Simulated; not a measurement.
# WC (Qusongite, P-6m2): phonons up a ladder of methods

Wanted: the same phonon run on WC (Qusongite, P-6m2) at several levels of theory.

Main program and level: unnamed code; DFT PBEsol, scalar-relativistic, plane waves, PAW; PAW set soft_1, in the first sound run; inputs show where later runs differ.

Most raw output is cut from this account.

**1. The structure**

It takes space group P-6m2 (No. 187, hexagonal). The conventional cell has a = 2.907 Å, b = 2.907 Å, c = 2.837 Å, α = 90.00°, β = 90.00°, γ = 120.00°. Nearest to W lie 6 C at 2.20 Å. Nearest to C lie 6 W at 2.20 Å. Farther neighbours are not listed.

**2. Bringing the structure to rest**

The cell and atoms are relaxed, since residual forces and stress would shift the frequencies.

input.yaml reads:

```yaml
crystal:
  lattice:
    - [2.9065, 0.0, 0.0]
    - [-1.45325, 2.5171028361, 0.0]
    - [0.0, 0.0, 2.8366]
  atoms:
    - { symbol: W, position: [0.0, 0.0, 0.0] }
    - { symbol: C, position: [0.6666666667, 0.3333333333, 0.5] }
kpoints:
  mp_grid: { grid: [18, 18, 14] }
hamiltonian:
  xc: pbesol
  pseudopotentials: { kind: paw, paw: { folder: soft_1 }, xc_functional: pbe }
scf:
  occupations: { method: gaussian, width: 0.1 }
output:
  forces: true
  stress: true
  eigenvalues: true
relax:
  adjacent_minimum: "off"
  f_tol: 0.005
  max_steps: 80
  cell: { stress_tol: 0.05 }
```

Started as:

```console
$ dft run input.yaml --threads 4 --pin off --max-ram 16384MiB --backend cpu --events-out ev --progress --plain --runs-dir out
```

Run time: 12 s. Hardware: 4 threads of Arm Neoverse V2, shared host; peak memory 0.42 GiB; 44 s of CPU time.

Step by step:

```csv
step,energy less that of the first step (eV),largest force component (eV/Å),pressure (GPa),volume (Å³)
1,0.0000,0.0000,-3.43,20.75
2,-0.0016,0.0000,1.92,20.48
3,-0.0021,0.0000,0.05,20.58
4,-0.0021,0.0000,-0.06,20.58
5,-0.0021,0.0000,0.00,20.58
6*,-0.0019,0.0000,-0.01,20.58
```

Relaxation steps marked * repeat the geometry before them on a plane-wave basis chosen anew for their cell, so energy and pressure can jump there.

Forces are held to the 12 operations that the run works with; a distortion that breaks them can't arise in this run.

```csv
"conventional cell, symmetrised",before,after,change
a (Å),2.907,2.899,-0.3 %
b (Å),2.907,2.899,-0.3 %
c (Å),2.837,2.828,-0.3 %
volume (Å³/atom),10.38,10.29,-0.8 %
```

The relaxed structure:

```xyz
2
Lattice="2.8986 0.0000 0.0000 -1.4493 2.5103 0.0000 0.0000 0.0000 2.8281" Properties=species:S:1:pos:R:3 pbc="T T T"
W     0.0000    0.0000    0.0000
C     1.4493    0.8368    1.4140
```

Numbers from this step:

```yaml
pressure: -0.01178 GPa
volume_per_atom: 10.29 Å³
gap_on_the_k_mesh: 0 eV
```

In this step the volume went from 10.38 to 10.29 Å³/atom.

**3. Tight relaxation**

Phonons need a cell at rest on their own settings, so the relaxation is repeated with tight tolerances on forces and stress, using the mesh and the filling of the phonon run that follows.

input.yaml, the sections that differ from step 2:

```yaml
crystal:
  lattice:
    - [2.8986127281, 0.0, 0.0]
    - [-1.449306364, 2.5102722582, 0.0]
    - [0.0, 0.0, 2.8280563943]
  atoms:
    - { symbol: W, position: [0.0, 0.0, 0.0] }
    - { symbol: C, position: [0.6666666667, 0.3333333333, 0.5] }
kpoints:
  mp_grid: { grid: [18, 18, 16] }
scf:
  occupations: { method: methfessel_paxton, width: 0.2 }
relax:
  adjacent_minimum: "off"
  f_tol: 0.001
  max_steps: 60
  cell: { stress_tol: 0.01 }
# hamiltonian, output: as in step 2
```

The job ended after 9.2 s (4 threads; peak memory 0.43 GiB; 33 s of CPU time).

Little changed from the start: no atom moved by 0.005 Å and no cell edge by 0.1 %.

Numbers from this step:

| Quantity | Value |
| --- | --- |
| pressure | -1.40e-4 GPa |

The forces vanish by symmetry and the pressure is 0.000 GPa, within the tolerances set. The cell now holds 10.29 Å³/atom.

**4. Phonons at this level, cutoff 420 eV, spin none**

Phonons at the base level, against which the other rungs are read.

input.yaml, the sections that differ from step 3:

```yaml
crystal:
  lattice:
    - [2.8985956679, 0.0, 0.0]
    - [-1.4492978339, 2.5102574837, 0.0]
    - [0.0, 0.0, 2.8280965508]
  atoms:
    - { symbol: W, position: [0.0, 0.0, 0.0] }
    - { symbol: C, position: [0.6666666667, 0.3333333333, 0.5] }
output:
  eigenvalues: true
phonons:
  method: dfpt
# kpoints, hamiltonian, scf: as in step 3
# relax: removed
```

The job ended after 23 s (4 threads; peak memory 0.88 GiB).

This step gave:

| Item | Value |
| --- | --- |
| sum-rule residual before enforcement | 5.75e-5 eV/Å² |
| point group | -6m2 |
| highest optical mode at the zone centre (no LO-TO term) | 616.3 cm⁻¹ |
| lowest optical zone-centre mode | 592.2 cm⁻¹ |

Patterns of degenerate modes are one choice out of their space. Modes at Γ, with each element's share of the kinetic energy:

```csv
mode,frequency (cm⁻¹),symmetry,W %,C %
1,0.0,acoustic,94,6
2,0.0,acoustic,94,6
3,0.0,acoustic,94,6
4,592.2,A2'',6,94
5,616.3,E',6,94
6,616.3,E',6,94
```

Displacements in mode 4 (592.2 cm⁻¹), the largest set to 1:
```
W1   0.00  0.00 -0.07
C2   0.00  0.00  1.00
```

Displacements in mode 5 (616.3 cm⁻¹), the largest set to 1:
```
W1   0.00 -0.07  0.00
C2   0.00  1.00  0.00
```

Acoustic zeros apart, the lowest mode solved is real, 592 cm⁻¹.

**5. Relaxation at the next level, cutoff 420 eV, spin none**

LDA is the simplest rung. It overbinds, so a smaller cell is to be expected. The cell is relaxed at this level first, starting from the base cell; the level goes from PBEsol, PAW; PAW set soft_1 to LDA, PAW; PAW set soft_1.

This step: DFT LDA, scalar-relativistic, plane waves, PAW; PAW set soft_1.

input.yaml, the sections that differ from step 4:

```yaml
hamiltonian:
  xc: lda
  pseudopotentials: { kind: paw, paw: { folder: soft_1 }, xc_functional: pbe }
output:
  forces: true
  stress: true
  eigenvalues: true
relax:
  adjacent_minimum: "off"
  f_tol: 0.001
  max_steps: 60
  cell: { stress_tol: 0.01 }
# crystal, kpoints, scf: as in step 4
# phonons: removed
```

The job ended after 17 s (4 threads; peak memory 0.47 GiB; 63 s of CPU time).

The steps of the relaxation:

```csv
step,energy less that of the first step (eV),largest force component (eV/Å),pressure (GPa),volume (Å³)
1,0.0000,0.0000,-6.42,20.58
2,-0.0049,0.0000,3.63,20.09
3,-0.0067,0.0000,0.08,20.26
4,-0.0069,0.0000,0.01,20.26
5,-0.0069,0.0000,0.00,20.26
6*,-0.0065,0.0000,-0.03,20.26
7,-0.0065,0.0000,0.00,20.26
8*,-0.0065,0.0000,0.00,20.26
```

Relaxation steps marked * repeat the geometry before them on a plane-wave basis chosen anew for their cell, so energy and pressure can jump there.

Forces are held to the 12 operations that the run works with; a distortion that breaks them can't arise in this run.

```csv
"conventional cell, symmetrised",before,after,change
a (Å),2.899,2.884,-0.5 %
b (Å),2.899,2.884,-0.5 %
c (Å),2.828,2.813,-0.5 %
volume (Å³/atom),10.29,10.13,-1.5 %
```

The relaxed structure:

```xyz
2
Lattice="2.8839 0.0000 0.0000 -1.4420 2.4976 0.0000 0.0000 0.0000 2.8128" Properties=species:S:1:pos:R:3 pbc="T T T"
W     0.0000    0.0000    0.0000
C     1.4420    0.8325    1.4064
```

Numbers from this step:

```
pressure        : -3.66e-4 GPa
volume per atom : 10.13 Å³
```

The volume is 10.13 Å³/atom, -1.5 % against the base level.

**6. Phonons at this level, cutoff 420 eV, spin none (run 2)**

Phonons at this level's own cell.

input.yaml, the sections that differ from step 5:

```yaml
crystal:
  lattice:
    - [2.8839305967, 0.0, 0.0]
    - [-1.4419652983, 2.4975571595, 0.0]
    - [0.0, 0.0, 2.8128336116]
  atoms:
    - { symbol: W, position: [0.0, 0.0, 0.0] }
    - { symbol: C, position: [0.6666666667, 0.3333333333, 0.5] }
output:
  eigenvalues: true
phonons:
  method: dfpt
# kpoints, hamiltonian, scf: as in step 5
# relax: removed
```

The job ended after 21 s (4 threads; peak memory 0.86 GiB; 79 s of CPU time).

Patterns of degenerate modes are one choice out of their space. Modes at Γ, with each element's share of the kinetic energy:

```csv
mode,frequency (cm⁻¹),symmetry,W %,C %
1,0.0,acoustic,94,6
2,0.0,acoustic,94,6
3,0.0,acoustic,94,6
4,601.3,A2'',6,94
5,626.6,E',6,94
6,626.6,E',6,94
```

The highest optical mode at the zone centre (no LO-TO term) is 626.6 cm⁻¹, +10.3 cm⁻¹ against the base run, at a volume -1.5 % from the base. Acoustic zeros apart, the lowest mode solved is real, 601 cm⁻¹.

**7. Relaxation at the next level, cutoff 420 eV, spin none (run 2)**

PBE is the common GGA; it tends to give cells a little large. The cell is relaxed at this level first, starting from the base cell; the level goes from PBEsol, PAW; PAW set soft_1 to PBE, PAW; PAW set soft_1.

This step: DFT PBE, scalar-relativistic, plane waves, PAW; PAW set soft_1.

input.yaml reads:

```yaml
crystal:
  lattice:
    - [2.8985956679, 0.0, 0.0]
    - [-1.4492978339, 2.5102574837, 0.0]
    - [0.0, 0.0, 2.8280965508]
  atoms:
    - { symbol: W, position: [0.0, 0.0, 0.0] }
    - { symbol: C, position: [0.6666666667, 0.3333333333, 0.5] }
kpoints:
  mp_grid: { grid: [18, 18, 16] }
hamiltonian:
  xc: pbe
  pseudopotentials: { kind: paw, paw: { folder: soft_1 } }
scf:
  occupations: { method: methfessel_paxton, width: 0.2 }
output:
  forces: true
  stress: true
  eigenvalues: true
relax:
  adjacent_minimum: "off"
  f_tol: 0.001
  max_steps: 60
  cell: { stress_tol: 0.01 }
```

Elapsed: 17 s, on 4 threads; peak memory 0.43 GiB; 65 s of CPU time.

Step by step:

```csv
step,energy less that of the first step (eV),largest force component (eV/Å),pressure (GPa),volume (Å³)
1,0.0000,0.0000,9.19,20.58
2,-0.0064,0.0000,-4.43,21.32
3,-0.0122,0.0000,-0.57,21.08
4,-0.0126,0.0000,0.02,21.05
5,-0.0126,0.0000,0.00,21.05
6*,-0.0133,0.0000,0.03,21.05
7,-0.0133,0.0000,0.00,21.05
8*,-0.0133,0.0000,0.00,21.05
```

Relaxation steps marked * repeat the geometry before them on a plane-wave basis chosen anew for their cell, so energy and pressure can jump there.

Forces are held to the 12 operations that the run works with; a distortion that breaks them can't arise in this run.

```csv
"conventional cell, symmetrised",before,after,change
a (Å),2.899,2.922,+0.8 %
b (Å),2.899,2.922,+0.8 %
c (Å),2.828,2.847,+0.7 %
volume (Å³/atom),10.29,10.53,+2.3 %
```

Final coordinates:

```xyz
2
Lattice="2.9219 0.0000 0.0000 -1.4609 2.5304 0.0000 0.0000 0.0000 2.8474" Properties=species:S:1:pos:R:3 pbc="T T T"
W     0.0000    0.0000    0.0000
C     1.4609    0.8435    1.4237
```

The volume is 10.53 Å³/atom, +2.3 % against the base level.

**8. Phonons at this level, cutoff 420 eV, spin none (run 3)**

input.yaml, the sections that differ from step 7:

```yaml
crystal:
  lattice:
    - [2.9218758404, 0.0, 0.0]
    - [-1.4609379202, 2.5304187045, 0.0]
    - [0.0, 0.0, 2.847370838]
  atoms:
    - { symbol: W, position: [0.0, 0.0, 0.0] }
    - { symbol: C, position: [0.6666666667, 0.3333333333, 0.5] }
output:
  eigenvalues: true
phonons:
  method: dfpt
# kpoints, hamiltonian, scf: as in step 7
# relax: removed
```

It took 25 s on 4 threads; peak memory 0.89 GiB; 88 s of CPU time.

Patterns of degenerate modes are one choice out of their space. The modes at Γ (shares of kinetic energy by element, %):

```csv
mode,frequency (cm⁻¹),symmetry,W %,C %
1,0.0,acoustic,94,6
2,0.0,acoustic,94,6
3,0.0,acoustic,94,6
4,567.2,A2'',6,94
5,597.6,E',6,94
6,597.6,E',6,94
```

Displacements in mode 4 (567.2 cm⁻¹), the largest set to 1:
```
W1   0.00  0.00 -0.07
C2   0.00  0.00  1.00
```

Displacements in mode 5 (597.6 cm⁻¹), the largest set to 1:
```
W1   0.00 -0.07  0.00
C2   0.00  1.00  0.00
```

The highest optical mode at the zone centre (no LO-TO term) is 597.6 cm⁻¹, -18.7 cm⁻¹ against the base run, at a volume +2.3 % from the base. Acoustic zeros apart, the lowest mode solved is real, 567 cm⁻¹.

**9. Relaxation at the next level, cutoff 420 eV, spin none (run 3)**

PBE is the common GGA; it tends to give cells a little large. A dispersion correction is added, which pulls weakly bound parts together and so changes the cell and the soft modes. The cell is relaxed at this level first, starting from the base cell; the level goes from PBEsol, PAW; PAW set soft_1 to PBE+D3(BJ), PAW; PAW set soft_1. More than one thing changes, so a shift can't be laid on one alone.

This step: DFT PBE+D3(BJ), scalar-relativistic, plane waves, PAW; PAW set soft_1.

input.yaml reads:

```yaml
crystal:
  lattice:
    - [2.8985956679, 0.0, 0.0]
    - [-1.4492978339, 2.5102574837, 0.0]
    - [0.0, 0.0, 2.8280965508]
  atoms:
    - { symbol: W, position: [0.0, 0.0, 0.0] }
    - { symbol: C, position: [0.6666666667, 0.3333333333, 0.5] }
kpoints:
  mp_grid: { grid: [18, 18, 16] }
hamiltonian:
  xc: pbe
  dispersion: d3bj
  pseudopotentials: { kind: paw, paw: { folder: soft_1 } }
scf:
  occupations: { method: methfessel_paxton, width: 0.2 }
output:
  forces: true
  stress: true
  eigenvalues: true
relax:
  adjacent_minimum: "off"
  f_tol: 0.001
  max_steps: 60
  cell: { stress_tol: 0.01 }
```

The job ended after 13 s (4 threads; peak memory 0.43 GiB).

The steps of the relaxation:

```csv
step,energy less that of the first step (eV),largest force component (eV/Å),pressure (GPa),volume (Å³)
1,0.0000,0.0000,1.71,20.58
2,-0.0002,0.0000,-0.80,20.70
3,-0.0003,0.0000,0.01,20.66
4,-0.0003,0.0000,0.02,20.66
5,-0.0003,0.0000,0.00,20.66
6*,-0.0005,0.0000,0.01,20.66
```

Relaxation steps marked * repeat the geometry before them on a plane-wave basis chosen anew for their cell, so energy and pressure can jump there. Relaxation step 4 was tried and not accepted.

The run keeps the 12 symmetry operations that it works with, so distortions that break them were not tested.

```csv
"conventional cell, symmetrised",before,after,change
a (Å),2.899,2.902,+0.1 %
b (Å),2.899,2.902,+0.1 %
c (Å),2.828,2.833,+0.2 %
volume (Å³/atom),10.29,10.33,+0.4 %
```

The relaxed structure:

```xyz
2
Lattice="2.9021 0.0000 0.0000 -1.4510 2.5133 0.0000 0.0000 0.0000 2.8330" Properties=species:S:1:pos:R:3 pbc="T T T"
W     0.0000    0.0000    0.0000
C     1.4510    0.8378    1.4165
```

The volume is 10.33 Å³/atom, +0.4 % against the base level.

The cell grew by 0.4 % in volume.

**10. Phonons at this level, cutoff 420 eV, spin none (run 4)**

input.yaml, the sections that differ from step 9:

```yaml
crystal:
  lattice:
    - [2.9020624767, 0.0, 0.0]
    - [-1.4510312383, 2.5132598282, 0.0]
    - [0.0, 0.0, 2.8330242436]
  atoms:
    - { symbol: W, position: [0.0, 0.0, 0.0] }
    - { symbol: C, position: [0.6666666667, 0.3333333333, 0.5] }
output:
  eigenvalues: true
phonons:
  method: dfpt
# kpoints, hamiltonian, scf: as in step 9
# relax: removed
```

The job ended after 23 s (4 threads; peak memory 0.88 GiB).

The highest optical mode at the zone centre (no LO-TO term) is 615.4 cm⁻¹, -0.8 cm⁻¹ against the base run, at a volume +0.4 % from the base. Acoustic zeros apart, the lowest mode solved is real, 591 cm⁻¹.

**11. Relaxation at the next level, cutoff 500 eV, spin none**

The meta-GGA r2SCAN uses the kinetic energy density and often gives cells nearer experiment than a GGA. The cell is relaxed at this level first, starting from the base cell; the level goes from PBEsol, PAW; PAW set soft_1 to r2SCAN, PAW; PAW set soft_1, with a cutoff of 500 eV.

This step: DFT r2SCAN, scalar-relativistic, plane waves, PAW; PAW set soft_1.

input.yaml reads:

```yaml
crystal:
  lattice:
    - [2.8985956679, 0.0, 0.0]
    - [-1.4492978339, 2.5102574837, 0.0]
    - [0.0, 0.0, 2.8280965508]
  atoms:
    - { symbol: W, position: [0.0, 0.0, 0.0] }
    - { symbol: C, position: [0.6666666667, 0.3333333333, 0.5] }
kpoints:
  mp_grid: { grid: [18, 18, 16] }
hamiltonian:
  xc: r2scan
  pseudopotentials: { kind: paw, paw: { folder: soft_1 } }
scf:
  occupations: { method: methfessel_paxton, width: 0.2 }
output:
  forces: true
  stress: true
  eigenvalues: true
relax:
  adjacent_minimum: "off"
  f_tol: 0.001
  max_steps: 60
  cell: { stress_tol: 0.01 }
```

It took 23 s on 4 threads; peak memory 0.52 GiB.

Relaxation path:

```csv
step,energy less that of the first step (eV),largest force component (eV/Å),pressure (GPa),volume (Å³)
1,0.0000,0.0000,5.18,20.58
2,-0.0009,0.0000,-2.89,21.01
3,-0.0041,0.0000,-0.20,20.85
4,-0.0041,0.0000,0.00,20.84
5*,-0.0042,0.0000,0.00,20.84
```

Relaxation steps marked * repeat the geometry before them on a plane-wave basis chosen anew for their cell, so energy and pressure can jump there.

The run keeps the 12 symmetry operations that it works with, so distortions that break them were not tested.

```csv
"conventional cell, symmetrised",before,after,change
a (Å),2.899,2.912,+0.5 %
b (Å),2.899,2.912,+0.5 %
c (Å),2.828,2.837,+0.3 %
volume (Å³/atom),10.29,10.42,+1.3 %
```

Final coordinates:

```
W C
1.0
     2.91247    0.00000    0.00000
    -1.45624    2.52227    0.00000
     0.00000    0.00000    2.83687
W C
1 1
Cartesian
  0.0000 0.0000 0.0000
  1.4562 0.8408 1.4184
```

The volume is 10.42 Å³/atom, +1.3 % against the base level.

The cell grew by 1.3 % in volume.

[end of part 1 of 2]

[Logs are printed without paths, hosts, clocks, repeated set-up lines and the standing remarks that a program may print on its own settings, such as how far it seeks lower states.]

[Hosts, paths, dates, database ids (printed as entryN), source tags and the programs' standing remarks are cut or masked in the printed files.]
